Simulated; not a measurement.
# N_i (6-fold void) (−2) in a 54-atom cell of AlN (F-43m), part 2 of 2

One charge state (−2) of a self-interstitial in AlN (F-43m), run in a cell of 54 host atoms with 1 N put in.

Plane-wave PAW DFT, r2SCAN; relaxation and single points of a defect supercell at fixed charge in a uniform background.

So far: Set-up; Relaxation, r2SCAN.

### Step 3. Single point on the relaxed structure

Level of this step: plane-wave PAW DFT, r2SCAN; single point of a charged defect supercell on the structure relaxed with r2SCAN; PAW set soft_1.

The relaxed structure is kept and the sampling changed to a 2×2×2 shifted mesh. This run also reports how far each state near the gap is spread, and the spin density at the nuclei.

The sampling is now a 2×2×2 shifted mesh.

qm2_M1.point/input.yaml reads:

```yaml
crystal:
  checkpoint: "../qm2_M1.relax.run"
  host: checkpoint
total_charge: -2
basis:
  ecutwfc: 500
  xc_grid: 2
hamiltonian:
  xc: r2scan
  pseudopotentials: { kind: paw, paw: { folder: soft_1 } }
kpoints:
  mp_grid: { grid: [2, 2, 2], shift: [0.5, 0.5, 0.5] }
magnetization:
  spin_polarized: true
  initial_magnetization: 1
  spin_locking: { lock_magnetization: hard }
scf:
  occupations: { method: fermi_dirac, width: 0.01 }
  max_iter: 100
output:
  forces: true
  eigenvalues: true
  charged_corrections:
    epsilon: 4.64
    static_epsilon: 8.51
    defect_position: [0.875, 0.208333, 0.208333]
  eigenstates: { localisation: true }
  populations: true
  efg: {}
checkpoint:
  read: "../qm2_M1.relax.run"
  write: "../qm2_M1.point.run"
  compress: false
  write_wavefunctions: false
  write_every: 100000
```

Started as:

```
dft run input.yaml --threads 4 --pin off --max-ram 7536MiB --backend cpu --events-out ev --progress --plain --runs-dir out
```

Numbers of over 12 decimals in the logs are rounded to 6 here.

Output:

```text
[...]
crystal.checkpoint: the structure is that of <dir>, a `relax` run, at its step 17: its result, under r2scan at a charge of -2 e; 55 atoms read, 0 with a starting moment; crystal.structure_sha256 for this input is
[...]
Crystal: 55 atoms, lattice volume = 563.102 Å³
Basis set: ecut = 500 eV, 14331 PW (Γ), exchange–correlation on 144×144×144 points (8 copies of the dense FFT grid, shifted against one another)
Bands: 167, of which v1, the nominal top of the filled ones, is band 112 counted from 1 (111 counted from 0)
Symmetry: 1 space group operations
[...]
k-points: 4 of 8 (time reversal used)
[...]
Stability of the state it starts from, as read at its close in the collinear treatment: not read, because the mixer in use, unlike msr1, does not test its closes by its own steps (another_mixer); its run was given moments
Starting moments: Σ|m| = 1 μB on 55 of 55 sites; this step starts from the density that it was given
[...]
SCF iter   9: F=-25427.441522 eV  HF=-25427.441522 eV  |F-HF|=1.22e-9  |Δ(HF+E_count)|=   3.30e-8  Δρ=1.67e-6 (↑1.67e-6 ↓1.67e-6)  dr2=4.62e-8  dr2_τ=5.22e-10  dr2_m=3.50e-10  M=1.000 μB ∫|m|=1.148 μB  ethr=4.48e-11  ⟨swp⟩=18.8  Hψ=6896  notcnv=0
SCF 1 converged in 9 iterations: F = -25427.441522 eV  dr2 = 4.62e-8
[...]
this state was not tested for a lower state beside it, because the mixer in use, unlike msr1, does not test its closes by its own steps (another_mixer; see scf.mixing.algorithm and scf.lower_state_search)
SCF converged after 9 iterations
Magnetization: 1.0000 μB (112.0000 up, 111.0000 down)
Absolute magnetization: 1.1510 μB (∫|ρ↑−ρ↓|, with the PAW one-centre terms)
[...]
Per-site moments (μB) at R_I (Å): [(5.618563095820866e-5, 0.742618), (-0.000775282, 0.739855), (0.00230687, 0.744645), [... 52 left out ...]
Free energy (F): -25427.441522 eV
[...]
Internal energy: -25427.441522 eV  (E = F + TS)
E sigma→0 (E₀):  -25427.441522 eV
Fermi energy:    9.564582 (↑ 9.973093, ↓ 9.564581) eV
[...]
--- Forces (eV/Å), atoms counted from 1 ---
  atom   1  Al     0.05822367     0.02267694     0.02089254
  atom   2  N     -0.06666137    -0.06333615    -0.08091935
  atom   3  Al     0.07488545    -0.01277030     0.06731773
  [... 3 atoms left out ...]
  atom   7  Al     0.07200740     0.06744764    -0.03917744
  [... 1 atom left out ...]
  atom   9  Al     0.01215219     0.01637346    -0.02123162
  [... 28 atoms left out ...]
  atom  38  N     -0.06914508    -0.06855979    -0.07385669
  atom  39  Al     0.03451292     0.03469333     0.06539556
  atom  40  N     -0.07184731    -0.07213562    -0.10784002
  [... 3 atoms left out ...]
  atom  44  N     -0.06327180    -0.06645828    -0.08107078
  atom  45  Al    -0.01716752     0.06994596     0.06707624
  [... 9 atoms left out ...]
  atom  55  N     -0.05970150    -0.05904547     0.00487054
  max |Σ_I F_I| component: 2.08e-2 eV/Å
--- PAW observables at the nuclei: V_zz in 10²¹ V/m², potentials from the cell's mean, atoms counted from 1 ---
  [... 2 lines on atoms farther from the defect left out ...]
  atom   2  N  V_zz =    -2.433701   η = 0.3223   by run symmetry: allowed
            electrostatic potential = -517.596677 V   contact ρ = 1411.493303 e/Å³   contact ρ_s (e/Å³): all electrons -0.036081, valence -0.035612
  atom   3  Al V_zz =    -3.869363   η = 0.3511   by run symmetry: allowed
[...]
atom   7  Al V_zz =    -3.677912   η = 0.3987   by run symmetry: allowed
[...]
atom   9  Al V_zz =    -3.884820   η = 0.3481   by run symmetry: allowed
[...]
atom  38  N  V_zz =    +0.203616   η = 0.9918   by run symmetry: allowed
[...]
atom  39  Al V_zz =    -0.898497   η = 0.5039   by run symmetry: allowed
[...]
atom  40  N  V_zz =    -0.574959   η = 0.8887   by run symmetry: allowed
[...]
atom  44  N  V_zz =    -2.433149   η = 0.3239   by run symmetry: allowed
[...]
atom  45  Al V_zz =    -3.869234   η = 0.3513   by run symmetry: allowed
[...]
atom  55  N  V_zz =   +10.082253   η = 0.0042   by run symmetry: allowed
[...]
--- Charged-cell corrections in eV (Makov–Payne, q = -2.000 e, ε = 4.640 of the electrons, 8.510 with the ions) ---
[...]
E_corr1          = +2.170906  (monopole, q²α_M/2εL)
  F Makov-Payne    = n/a  (the rows are of the electrons' constant alone; dft place-levels tells what screens the charge)
[...]
--- Band table (eV; the first three rows and the last of 8) ---
[...]
[... further k-points left out ...]
--- Löwdin populations: 55 sites ---
  site symbol       q [e]    m [muB]
     0     Al      1.9128    -0.0002
     1      N      6.0674    -0.0005
     2     Al      1.8941    -0.0110
  [... 3 atoms left out ...]
     6     Al      1.8937    -0.0103
  [... 1 atom left out ...]
     8     Al      1.8939    -0.0108
  [... 28 atoms left out ...]
    37      N      6.0602     0.0001
    38     Al      1.9112     0.0062
    39      N      5.9980     0.1790
  [... 3 atoms left out ...]
    43      N      6.0673    -0.0005
    44     Al      1.8941    -0.0110
  [... 9 atoms left out ...]
    54      N      5.9903     0.6215
  spilling = 0.008498 (of n_electrons = 223.000000)
```

It took 2 min on 4 threads of Intel Xeon Platinum 8259CL at 2.50GHz (Skylake/Cascade Lake), shared host; peak memory 3 GiB; 7.4 min of CPU time.

Under r2SCAN at a 2×2×2 shifted mesh the largest force component on this structure is 0.11 eV/Å, so it isn't at rest in these settings.

From eigenstates.tsv, first k-point; energies on the run's zero. The participation number counts the atoms that a state is spread over, of 55; bands count from 0.

| spin | band | energy (eV) | occupation | participation | largest share on | share |
| --- | --- | --- | --- | --- | --- | --- |
| down | 105 | 6.710 | 1.00 | 13.8 | N46 | 0.13 |
| down | 106 | 6.718 | 1.00 | 13.7 | N8 | 0.19 |
| down | 107 | 6.951 | 1.00 | 14.0 | N12 | 0.15 |
| down | 108 | 6.957 | 1.00 | 15.8 | N28 | 0.13 |
| down | 109 | 8.580 | 1.00 | 4.8 | N55 | 0.42 |
| down | 110 | 8.669 | 1.00 | 5.3 | N55 | 0.39 |
| down | 111 | 10.356 | 0.00 | 4.3 | N55 | 0.44 |
| down | 112 | 11.854 | 0.00 | 45.5 | Al37 | 0.03 |
| down | 113 | 12.006 | 0.00 | 50.5 | Al37 | 0.03 |
| down | 114 | 12.018 | 0.00 | 49.6 | Al37 | 0.03 |
| down | 115 | 12.215 | 0.00 | 51.9 | N36 | 0.03 |
| up | 106 | 6.708 | 1.00 | 13.3 | N4 | 0.13 |
| up | 107 | 6.918 | 1.00 | 12.5 | N12 | 0.17 |
| up | 108 | 6.936 | 1.00 | 16.5 | N28 | 0.12 |
| up | 109 | 8.364 | 1.00 | 5.1 | N55 | 0.40 |
| up | 110 | 8.482 | 1.00 | 5.7 | N55 | 0.37 |
| up | 111 | 8.617 | 1.00 | 4.7 | N55 | 0.38 |
| up | 112 | 11.850 | 0.00 | 45.5 | Al37 | 0.03 |
| up | 113 | 11.963 | 0.00 | 50.2 | Al37 | 0.03 |
| up | 114 | 12.015 | 0.00 | 49.6 | Al37 | 0.03 |
| up | 115 | 12.201 | 0.00 | 51.8 | N36 | 0.03 |
| up | 116 | 12.718 | 0.00 | 48.8 | Al11 | 0.04 |

Under r2SCAN at the first k-point of a 2×2×2 shifted mesh, the highest filled state is spin down, spread over 5 of 55 atoms, and the lowest empty one, 1.69 eV above it, is spin down, spread over 4 of 55 atoms.

Löwdin populations of the atoms near the centre, and their excess over far atoms of the same element, which can also hold differences between inequivalent host sites (the log counts sites from 0):

| atom | distance from the centre (Å) | electrons | excess |
| --- | --- | --- | --- |
| N55 | 0.93 | 5.990 | -0.078 |
| Al7 | 1.69 | 1.894 | -0.015 |
| Al45 | 1.75 | 1.894 | -0.014 |
| Al3 | 1.76 | 1.894 | -0.015 |
| N40 | 1.88 | 5.998 | -0.070 |
| N44 | 2.04 | 6.067 | -0.001 |
| N2 | 2.04 | 6.067 | -0.001 |
| Al9 | 2.73 | 1.894 | -0.015 |

The largest moments in the atoms' spheres: N55 0.45, N40 0.14, N8 0.13, N52 0.00, N22 0.00, N54 0.00 μB.

Contact couplings A = (2/3) μ0 ge μB gN μN ρs / (2S h), for each element's most abundant magnetic isotope:

| atom | isotope | distance from the centre (Å) | contact spin density (e/Å³) | A (MHz) |
| --- | --- | --- | --- | --- |
| N40 | 14N | 1.88 | 0.987 | 47.3 |
| N8 | 14N | 2.90 | 0.940 | 45.0 |
| N55 | 14N | 0.93 | 0.437 | 20.9 |
| Al3 | 27Al | 1.76 | -0.0771 | -13.3 |
| Al45 | 27Al | 1.75 | -0.0771 | -13.3 |
| Al9 | 27Al | 2.73 | -0.0713 | -12.3 |
| Al7 | 27Al | 1.69 | -0.0676 | -11.7 |
| Al41 | 27Al | 3.55 | 0.0330 | 5.7 |
| Al39 | 27Al | 2.82 | 0.0327 | 5.6 |
| Al25 | 27Al | 4.16 | 0.0313 | 5.4 |

From the caveats of place-levels on the r2SCAN run of this state at a 2×2×2 shifted mesh, each cut to its opening words:

- charge −2 (1 μB): it parts from the run at its places by a charge that spreads by about 1.4 Å along one vector (1.3 Å or more is wide), by its potential at epsilon 4.64, taken [...]
- charge −2 (1 μB): its alignment with the host at atomic sites is doubtful: the mean over the far sites moves by +0.0560 eV from their farther parts to their nearer, more than [...]
- charge −2 (1 μB): the far atoms show a dipole or second moment of the defect's charge, for which the correction takes or leaves out 0.106 eV: further moments aren't read, and [...]
- charge −2 (1 μB): its displacements don't fall off away from the defect: farther atoms stand 0.02 Å off the host's places
- charge −2 (1 μB): flagged: stability check not made

### Step 4. Outcome

```
charge                                                                 : −2
total moment                                                           : 1.00 μB, locked in the input
energy gained in the first finished relaxation of this state as set up : 8.37 eV, from the start as set up
largest displacement from the places given at the start                : 0.93 Å
neighbours of N55                                                      : Al 1.80, Al 1.81, Al 1.81, Al 1.81, N 2.25, N 2.27 Å
highest filled state at the first k-point                              : spin down, spread over 5 of 55 atoms
lowest empty state at the first k-point                                : 1.69 eV above it, spin down, spread over 4 of 55 atoms
largest moment in an atom's sphere                                     : 0.45 μB on N55
largest contact hyperfine coupling                                     : 47 MHz (14N, N40)
```

**Reading.** At charge −2 the cell relaxes by 8.37 eV from its start (a figure that depends in part on that start) in its first finished relaxation; after the last one (r2SCAN) atoms stand up to 0.93 Å from the places given at the start; at the first k-point the highest filled state is spread over 5 of 55 atoms and the lowest empty one lies 1.69 eV above it. place-levels (r2SCAN) holds charge −2 at 1 μB, and puts (−1/−2) at 4.05 eV and (−2/−3) at 4.34 eV (with band filling) above the valence top, with a gap of 3.92 eV. The energy fell by 8.367 eV from the randomly displaced start; against the sites as typed, N55 ends farthest off, by 0.93 Å, once the mean shift is taken out. N55 ends 0.93 Å from where it was put, so the defect's name tells the start alone. Against a neutral run at the same places, place-levels reads the difference in charge as wide (1.42 Å where it is widest against the cell, wide from 1.31 Å); the carrier so read can be that of either run. Keep in mind: r2SCAN makes the gap too small and tends to spread out bound carriers; force components of up to 0.11 eV/Å remain in a run at the final settings.

[Logs are printed without paths, hosts, clocks, repeated set-up lines and the standing remarks that a program may print on its own settings, such as how far it seeks lower states.]

[Hosts, paths, dates, database ids (printed as entryN), source tags and the programs' standing remarks are cut or masked in the printed files.]

[A defect's name tells the site on which it was built; relaxed atoms can leave that site.]

[For some hosts the program warned that the k-mesh of the response run may be too coarse for force constants and the static dielectric constant; such warnings are not shown here.]
